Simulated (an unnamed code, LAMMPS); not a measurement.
## Glassy 29Li2O-71TiO2 (mol %) (114 atoms): cost and accuracy of settings

One fixed geometry of glassy 29Li2O-71TiO2 (mol %) (114 atoms) is solved on a ladder of settings. A setting counts as converged where the r.m.s. difference of forces stays under 1 % of the r.m.s. force.

Program: the unnamed code. Level of theory: Kohn-Sham DFT, PBE, PAW (set soft_2), plane waves. Results are calculated unless marked as measured.

This is a report of a sequence of runs, with most program output left out.

## 1. The starting structure

The cell holds 114 atoms: 22 Li, 27 Ti and 65 O. Its edges and angles: a = 10.832 Å, b = 10.832 Å, c = 10.832 Å, α = 90.0°, β = 90.0°, γ = 90.0°. 114 atoms (22 Li, 27 Ti, 65 O) placed at random at 3.39 g/cm³, melted at 4000 K for 10 ps at fixed volume with the Morse and Coulomb pair potential with partial charges (Pedone, Malavasi, Menziani, Cormack and Segre, J. Phys. Chem. B 110, 11780 (2006)). Quenched from 4000 K to 300 K at 30 K/ps and fixed volume, held 10 ps at zero pressure.

Before any run, some limits are plain. The quench rate of 30 K/ps is orders of magnitude faster than experiment, which tends to freeze in extra defects. The network of bonds at the start is that of the classical potential that made the cell, and needn't be the one that DFT or experiment would give. Sampling is at Γ alone, for a cell whose shortest periodic width is 11 Å.

## 2. Making the structure

A classical potential supplies the starting structure, since it reaches far longer times than DFT.

This step: classical MD, Morse and Coulomb pair potential with partial charges (Pedone, Malavasi, Menziani, Cormack and Segre, J. Phys. Chem. B 110, 11780 (2006)) (LAMMPS 22 Jul 2025 - Update 4).

in.lmp reads:

```
# melt-quench of Li22Ti27O65
units metal
atom_style charge
boundary p p p
region box block 0 10.6815 0 10.6815 0 10.6815
create_box 3 box
mass 1 6.9400   # Li
mass 2 47.8670   # Ti
mass 3 15.9990   # O
create_atoms 1 random 22 131516 NULL overlap 1.5 maxtry 2000
create_atoms 2 random 27 131523 NULL overlap 1.5 maxtry 2000
create_atoms 3 random 65 131530 NULL overlap 1.5 maxtry 2000
pair_style hybrid/overlay pedone 5.5 coul/long 8.0
pair_coeff * * coul/long
pair_coeff 1 3 pedone 0.001114 3.429506 2.681360 1   # Li-O
pair_coeff 2 3 pedone 0.024235 2.254703 2.708943 1   # Ti-O
pair_coeff 3 3 pedone 0.042395 1.379316 3.618701 22   # O-O
set type 1 charge 0.6
set type 2 charge 2.4
set type 3 charge -1.2
kspace_style pppm 1.0e-4
neigh_modify delay 0 every 1 check yes
thermo_style custom step time temp pe press density
thermo_modify norm yes
timestep 0.002
thermo 100
min_style cg
minimize 1e-4 1e-4 200 2000
reset_timestep 0
velocity all create 4000 131517 mom yes dist gaussian
fix lim all nve/limit 0.05
fix lan all langevin 4000 4000 0.2 131518 zero yes
thermo 500
run 1000 post no
# [... 7 lines left out ...]
fix md all nvt temp 4000 300 0.2
run 61667 post no
unfix md
thermo 1666
fix md all npt temp 300 300 0.2 iso 0 0 2
run 5000 post no
unfix md
write_dump all custom glass.dump id type xs ys zs modify sort id
```

Launch:

```
$ lmp -in in.lmp -log none -nocite
```

## 3. Plane-wave single point

This run is the reference for what follows, at a cutoff of 420 eV.

input.yaml reads:

```yaml
crystal:
  lattice:
    - [10.83234, 0.0, 0.0]
    - [0.0, 10.83234, 0.0]
    - [0.0, 0.0, 10.83234]
  atoms:
    - { symbol: Li, position: [0.8088, 0.04604, 0.01252] }
    - { symbol: Li, position: [0.99381, 0.80368, 0.60942] }
    - { symbol: Li, position: [0.15526, 0.03744, 0.6386] }
    - { symbol: Li, position: [0.47703, 0.64126, 0.19726] }
    - { symbol: Li, position: [0.72963, 0.57101, 0.37953] }
    - { symbol: Li, position: [0.67108, 0.93647, 0.81492] }
    - { symbol: Li, position: [0.02817, 0.59082, 0.14454] }
    - { symbol: Li, position: [0.28788, 0.23791, 0.07901] }
    - { symbol: Li, position: [0.64073, 0.12487, 0.40923] }
    - { symbol: Li, position: [0.61716, 0.16386, 0.1531] }
    - { symbol: Li, position: [0.34864, 0.26484, 0.80409] }
    - { symbol: Li, position: [0.83264, 0.29509, 0.78385] }
    - { symbol: Li, position: [0.50078, 0.85088, 0.3064] }
    - { symbol: Li, position: [0.46318, 0.15083, 0.99642] }
    - { symbol: Li, position: [0.23795, 0.74949, 0.19158] }
    - { symbol: Li, position: [0.63566, 0.96724, 0.15814] }
    - { symbol: Li, position: [0.37958, 0.55211, 0.71573] }
    - { symbol: Li, position: [0.13984, 0.94223, 0.24746] }
    - { symbol: Li, position: [0.36284, 0.82352, 0.72833] }
    - { symbol: Li, position: [0.83554, 0.00928, 0.27028] }
    - { symbol: Li, position: [0.53634, 0.4144, 0.72886] }
    - { symbol: Li, position: [0.16729, 0.17757, 0.39621] }
    - { symbol: Ti, position: [0.43125, 0.06433, 0.61479] }
    - { symbol: Ti, position: [0.92243, 0.06804, 0.48831] }
    - { symbol: Ti, position: [0.29547, 0.54418, 0.03316] }
    - { symbol: Ti, position: [0.49093, 0.61234, 0.47741] }
    - { symbol: Ti, position: [0.63249, 0.17485, 0.82377] }
    - { symbol: Ti, position: [0.14912, 0.67567, 0.78882] }
    - { symbol: Ti, position: [0.23044, 0.99289, 0.94822] }
    - { symbol: Ti, position: [0.07063, 0.32609, 0.62388] }
    - { symbol: Ti, position: [0.67307, 0.86678, 0.52411] }
    - { symbol: Ti, position: [0.45381, 0.8234, 0.01595] }
    - { symbol: Ti, position: [0.62221, 0.69129, 0.77499] }
    - { symbol: Ti, position: [0.35548, 0.3171, 0.49396] }
    - { symbol: Ti, position: [0.85345, 0.52875, 0.954] }
    - { symbol: Ti, position: [0.9513, 0.04031, 0.79372] }
    - { symbol: Ti, position: [0.86112, 0.58037, 0.63801] }
    - { symbol: Ti, position: [0.50189, 0.387, 0.24314] }
    - { symbol: Ti, position: [0.80939, 0.35664, 0.21352] }
    - { symbol: Ti, position: [0.37817, 0.07494, 0.26087] }
    - { symbol: Ti, position: [0.7384, 0.73485, 0.12747] }
    - { symbol: Ti, position: [0.04385, 0.16543, 0.18782] }
    - { symbol: Ti, position: [0.10073, 0.32056, 0.91139] }
    - { symbol: Ti, position: [0.99157, 0.82668, 0.03417] }
    - { symbol: Ti, position: [0.15988, 0.44766, 0.31548] }
    - { symbol: Ti, position: [0.59326, 0.44147, 0.97119] }
    - { symbol: Ti, position: [0.24738, 0.8148, 0.4873] }
    - { symbol: Ti, position: [0.96646, 0.71581, 0.36027] }
    - { symbol: Ti, position: [0.71304, 0.34464, 0.51222] }
    - { symbol: O, position: [0.10248, 0.74536, 0.93457] }
    - { symbol: O, position: [0.44902, 0.22978, 0.16616] }
    - { symbol: O, position: [0.99302, 0.20981, 0.78951] }
    - { symbol: O, position: [0.04076, 0.76808, 0.19974] }
    - { symbol: O, position: [0.28696, 0.14789, 0.92661] }
    - { symbol: O, position: [0.57232, 0.30208, 0.41805] }
    - { symbol: O, position: [0.58158, 0.78187, 0.14801] }
    - { symbol: O, position: [0.2231, 0.39346, 0.99297] }
    - { symbol: O, position: [0.06294, 0.21729, 0.03258] }
    - { symbol: O, position: [0.05234, 0.18207, 0.55069] }
    - { symbol: O, position: [0.90779, 0.93204, 0.91141] }
    - { symbol: O, position: [0.58356, 0.75461, 0.44367] }
    - { symbol: O, position: [0.29855, 0.91522, 0.3435] }
    - { symbol: O, position: [0.008, 0.64862, 0.7135] }
    - { symbol: O, position: [0.42971, 0.46614, 0.55293] }
    - { symbol: O, position: [0.18792, 0.3748, 0.4976] }
    - { symbol: O, position: [0.785, 0.60148, 0.7965] }
    - { symbol: O, position: [0.39312, 0.973, 0.10214] }
    - { symbol: O, position: [0.88582, 0.69302, 0.02031] }
    - { symbol: O, position: [0.64846, 0.35752, 0.16398] }
    - { symbol: O, position: [0.30896, 0.94833, 0.59029] }
    - { symbol: O, position: [0.94976, 0.97798, 0.63627] }
    - { symbol: O, position: [0.79885, 0.9465, 0.43485] }
    - { symbol: O, position: [0.80962, 0.69242, 0.27522] }
    - { symbol: O, position: [0.34038, 0.87926, 0.89427] }
    - { symbol: O, position: [0.54224, 0.02971, 0.29192] }
    - { symbol: O, position: [0.09875, 0.96552, 0.05799] }
    - { symbol: O, position: [0.00629, 0.0651, 0.33143] }
    - { symbol: O, position: [0.55604, 0.98869, 0.54408] }
    [... 30 atom lines left out ...]
    - { symbol: O, position: [0.93376, 0.41907, 0.62141] }
    - { symbol: O, position: [0.12964, 0.99593, 0.80352] }
    - { symbol: O, position: [0.75451, 0.38136, 0.92307] }
    - { symbol: O, position: [0.8856, 0.46487, 0.12611] }
    - { symbol: O, position: [0.0677, 0.31543, 0.27888] }
    - { symbol: O, position: [0.58106, 0.79674, 0.89685] }
kpoints:
  mp_grid: { grid: [1, 1, 1] }
hamiltonian:
  xc: pbe
scf:
  occupations: { method: fixed }
output:
  forces: true
  stress: true
  populations: true
  dos:
    method: { smearing: { sigma: 0.15 } }
    de: 0.1
    projected: { site_lists: { Li: [Li], O: [O], Ti: [Ti] } }
  eigenvalues: true
  write_density: true
  write_potential: true
  volumetric_format: npy
  elf: true
```

Launch:

```
$ dft run input.yaml --threads 8 --pin off --max-ram 15872MiB --backend cpu --events-out ev --progress --plain --runs-dir out
```

The job ended after 11 s (8 threads of Intel Xeon 6975P-C (Granite Rapids), shared host; peak memory 2.1 GiB; 72 s of CPU time).

Numbers from this run:

```
free energy                                      : -109019.1648 eV
free energy per atom                             : -956.3085 eV/atom
SCF cycles                                       : 12
pressure                                         : 3.105 GPa
r.m.s. force component                           : 0.818 eV/Å
longest force                                    : 3.043 eV/Å
Fermi energy                                     : 6.286 eV
gap (highest filled to lowest empty level) : 2.177 eV
spilling of the projection                       : 0.004643
```

The r.m.s. force component of 0.82 eV/Å and the pressure of 3.1 GPa set the scale for the differences below.

## 4. Functional HSE06

HSE06 mixes in a quarter of exact exchange at short range, which counters self-interaction, at a higher cost.

This step: Kohn-Sham DFT, HSE06, PAW (set soft_2), plane waves (unnamed code).

Changes to input.yaml since step 3:

```diff
@@ -10,3 +10,3 @@
 hamiltonian:
-  xc: pbe
+  xc: hse06
 scf:
@@ -22,5 +22 @@
   eigenvalues: true
-  write_density: true
-  write_potential: true
-  volumetric_format: npy
-  elf: true
```

Elapsed: 2.7 min, on 8 threads; peak memory 5.4 GiB.

The program notes that the exchange threshold is loose for the stress and the SCF threshold is loose for the stress.

Forces differ from the reference by 142 meV/Å r.m.s., 17 % of their size; the pressure by -5.7 GPa and the gap by +1.5 eV. It took 2.7 min and 26 cycles; the reference's time can't be set against it, since the two runs asked for unlike analyses.

The run gave:

```yaml
free_energy: -108996.3879 eV
free_energy_per_atom: -956.1087 eV/atom
scf_cycles: 26
pressure: -2.563 GPa
r_m_s_force_component: 0.8167 eV/Å
longest_force: 2.992 eV/Å
fermi_energy: 5.302 eV
spacing_of_highest_filled_and_lowest_empty_level: 3.648 eV
spilling_of_the_projection: 0.005135
```

Length of the force by element and coordination:

```
element  coordination  atoms  mean length of the force (eV/Å)  spread  least   most
     Li           all     22                            0.568   0.300  0.182   1.45
     Li             3      2                            0.559   0.150  0.409  0.708
     Li             4     14                            0.659   0.324  0.182   1.45
     Li             5      5                            0.371   0.123  0.213  0.583
     Li             6      1                            0.293       0  0.293  0.293
      O           all     65                             1.20   0.603  0.174   2.89
      O             2      4                             1.53   0.381   1.05   2.05
      O             3     30                             1.25   0.642  0.174   2.59
      O             4     22                             1.07    0.53  0.189   2.72
      O             5      9                             1.16   0.631  0.555   2.89
     Ti           all     27                             1.82   0.682  0.422   2.99
     Ti             4      3                            0.676   0.234  0.422  0.987
     Ti             5     18                             1.97   0.610  0.909   2.99
     Ti             6      6                             1.95   0.460   1.20   2.51
```

Löwdin charges by element and coordination (they lack the spilled electrons, 0.035 e an atom on average):

```
element  coordination  atoms  mean charge (e)  spread   least    most
     Li           all     22            0.731  0.0098   0.711   0.751
     Li             3      2            0.749  0.0021   0.746   0.751
     Li             4     14            0.734  0.0054   0.725   0.746
     Li             5      5            0.719  0.0057   0.711   0.728
     Li             6      1            0.724       0   0.724   0.724
      O           all     65           -0.809   0.085   -1.11  -0.652
      O             2      4           -0.680  0.0188  -0.704  -0.652
      O             3     30           -0.771  0.0498  -0.870  -0.671
      O             4     22           -0.830  0.0518  -0.941  -0.745
      O             5      9           -0.945   0.074   -1.11  -0.860
     Ti           all     27             1.50  0.0264    1.43    1.55
     Ti             4      3             1.47  0.0331    1.43    1.51
     Ti             5     18             1.50  0.0218    1.45    1.54
     Ti             6      6             1.52  0.0169    1.50    1.55
```

Density of states as counts of states in windows of 1 eV (from the Fermi level), total and the larger projections:

```
from (eV)  to (eV)  total   O p  Ti d
      -14       -6    0.0   0.0   0.0
       -6       -5   24.4  17.5   5.4
       -5       -4   95.2  69.9  20.4
       -4       -3   76.4  61.0  11.6
       -3       -2   75.3  64.5   7.7
       -2       -1   76.2  69.4   4.4
       -1        0   41.4  39.0   1.5
        0        1    1.1   1.0   0.0
        1        3    0.0   0.0   0.0
        3        4   19.3   1.3  17.2
        4        5   63.6   6.8  53.5
```

With fixed occupations the program's Fermi level is the highest filled level; weight inside the gap is the broadening of levels at its edges.

Between -26 and -14 eV lie 130 more states.

The stored curve holds about 520 of the 780 electrons; the rest, give or take the few that broadening carries across the Fermi level, lie in deeper levels below its range.

The levels nearest the highest filled one (over half full), pooled over k-points and spins:

```
level less the highest filled one (eV)  occupation
                                -0.515           2
                                -0.465           2
                                -0.358           2
                                -0.300           2
                                -0.132           2
                                     0           2
                                  3.65           0
                                  3.70           0
                                  3.78           0
                                  3.82           0
                                  3.84           0
                                  3.88           0
```

## 5. Cutoff 350 eV

A lower cutoff means fewer plane waves; the question is what that does to the forces. It goes from 420 to 350 eV.

This step: Kohn-Sham DFT, PBE, PAW (set soft_2), plane waves (unnamed code).

input.yaml, the sections that differ from step 4:

```yaml
hamiltonian:
  xc: pbe
output:
  forces: true
  stress: true
  populations: intrinsic
  dos:
    method: { smearing: { sigma: 0.08 } }
    de: 0.1
    projected: { site_lists: { Li: [Li], O: [O], Ti: [Ti] } }
  eigenvalues: true
basis:
  ecutwfc: "350 eV"
# crystal, kpoints, scf: as in step 4
```

It took 6.5 s on 8 threads; peak memory 1.8 GiB.

The program notes that the cutoff lies under the one recommended for these potentials.

Forces differ from the reference by 12 meV/Å r.m.s., 1.4 % of their size, over a tolerance of 1 %; the energy by +51 meV/atom and the pressure by -0.094 GPa.

## 6. Dispersion D3(BJ)+ATM

Semilocal functionals miss long-range dispersion, so a term for it is added. Such a term doesn't depend on the density, so the levels stay.

This step: Kohn-Sham DFT, PBE+D3(BJ) with three-body term, PAW (set soft_2), plane waves (unnamed code).

input.yaml, the sections that differ from step 5:

```yaml
hamiltonian:
  xc: pbe
  dispersion: d3bjatm
output:
  forces: true
  stress: true
  populations: true
  dos:
    method: { smearing: { sigma: 0.1 } }
    de: 0.1
    projected: { site_lists: { Li: [Li], O: [O], Ti: [Ti] } }
  eigenvalues: true
# crystal, kpoints, scf: as in step 5
# basis: removed
```

It took 8.2 s on 8 threads; peak memory 2.1 GiB; 59 s of CPU time.

Forces differ from the reference by 4.2 meV/Å r.m.s., 0.51 % of their size; the pressure by -2.8 GPa.

## 7. JTH PAW set (1380 eV)

Another set of potentials is tried, to see how much of the result hangs on them. Both sets freeze the same number of core electrons. Besides, the cutoff goes from 420 to 1380 eV.

This step: Kohn-Sham DFT, PBE, PAW (jth set), plane waves (unnamed code).

Changes to input.yaml since step 6:

```diff
@@ -11,3 +11,3 @@
   xc: pbe
-  dispersion: d3bjatm
+  pseudopotentials: { kind: paw, source: jth }
 scf:
```

Run time: 43 s. Hardware: 8 threads; peak memory 11 GiB.

Notices of the run: radial quadrature taken.

Keys that differ from the reference: hamiltonian.pseudopotentials.kind = "paw" and hamiltonian.pseudopotentials.source = "jth".

Forces differ from the reference by 17 meV/Å r.m.s., 2.0 % of their size; the pressure by +0.41 GPa. It took 43 s and 16 cycles; the reference's time can't be set against it, since the two runs asked for unlike analyses.

## 8. Accuracy high

The program's preset is set to high. The cutoff stays at 420 eV, so this doesn't test the plane-wave basis.

This step: Kohn-Sham DFT, PBE, PAW (set soft_2), plane waves (unnamed code).

Changes to input.yaml since step 7:

```diff
@@ -11,3 +11,2 @@
   xc: pbe
-  pseudopotentials: { kind: paw, source: jth }
 scf:
@@ -23 +22,2 @@
   eigenvalues: true
+accuracy: high
```

Run time: 9.7 s. Hardware: 8 threads; peak memory 2.3 GiB; 68 s of CPU time.

Forces differ from the reference by 0.009 meV/Å r.m.s., 0.0011 % of their size, well within a tolerance of 1 %.

## 9. Support functions medium

With localised support functions most steps grow linearly with size, though the diagonalisation grows faster unless the density matrix is cut; this run measures error and cost at this size. Besides, the program derives a nominal cutoff of 464 eV for this run, against the reference's 420.

This step: Kohn-Sham DFT, PBE, PAW (set soft_2), localised support functions (medium) (unnamed code).

Changes to input.yaml since step 8:

```diff
@@ -13,2 +13,4 @@
   occupations: { method: fixed }
+  eigensolver: { kind: { support_functions: { accuracy: medium } } }
+  max_iter: 150
 output:
@@ -22,2 +24 @@
   eigenvalues: true
-accuracy: high
```

Wall time 72 s (8 threads); peak memory 3.7 GiB; 9 min of CPU time.

The program notes that the band table was not solved further than the SCF left it and it switched symmetry off.

Keys that differ from the reference: support_functions.accuracy = "medium" and scf.max_iter = 150.

Forces differ from the reference by 1.1 meV/Å r.m.s., 0.13 % of their size, well within a tolerance of 1 %; the energy by -4.6 meV/atom. It took 72 s and 17 cycles; the reference's time can't be set against it, since the two runs asked for unlike analyses.

## 10. Other settings

Changed here: scf.mixing.algorithm = "broyden", scf.mixing.beta = 0.5 and scf.n_extra_bands = 16.

This step: Kohn-Sham DFT, PBE, PAW (set soft_2), plane waves (unnamed code).

input.yaml, the sections that differ from step 9:

```yaml
scf:
  occupations: { method: fixed }
  n_extra_bands: 16
  mixing: { algorithm: broyden, beta: 0.5 }
output:
  forces: true
  stress: true
  populations: intrinsic
  dos:
    method: { smearing: { sigma: 0.15 } }
    de: 0.1
    projected: { site_lists: { Li: [Li], O: [O], Ti: [Ti] } }
  eigenvalues: true
# crystal, kpoints, hamiltonian: as in step 9
```

It took 7.1 s on 8 threads; peak memory 2 GiB.

Forces differ from the reference by 0.006 meV/Å r.m.s., 7.0e-4 % of their size, well within a tolerance of 1 %.

[end of part 1 of 2]

[Logs are printed without paths, hosts, clocks, repeated set-up lines and the standing remarks that a program may print on its own settings, such as how far it seeks lower states.]

[Hosts, paths, dates, database ids (printed as entryN), source tags and the programs' standing remarks are cut or masked in the printed files.]
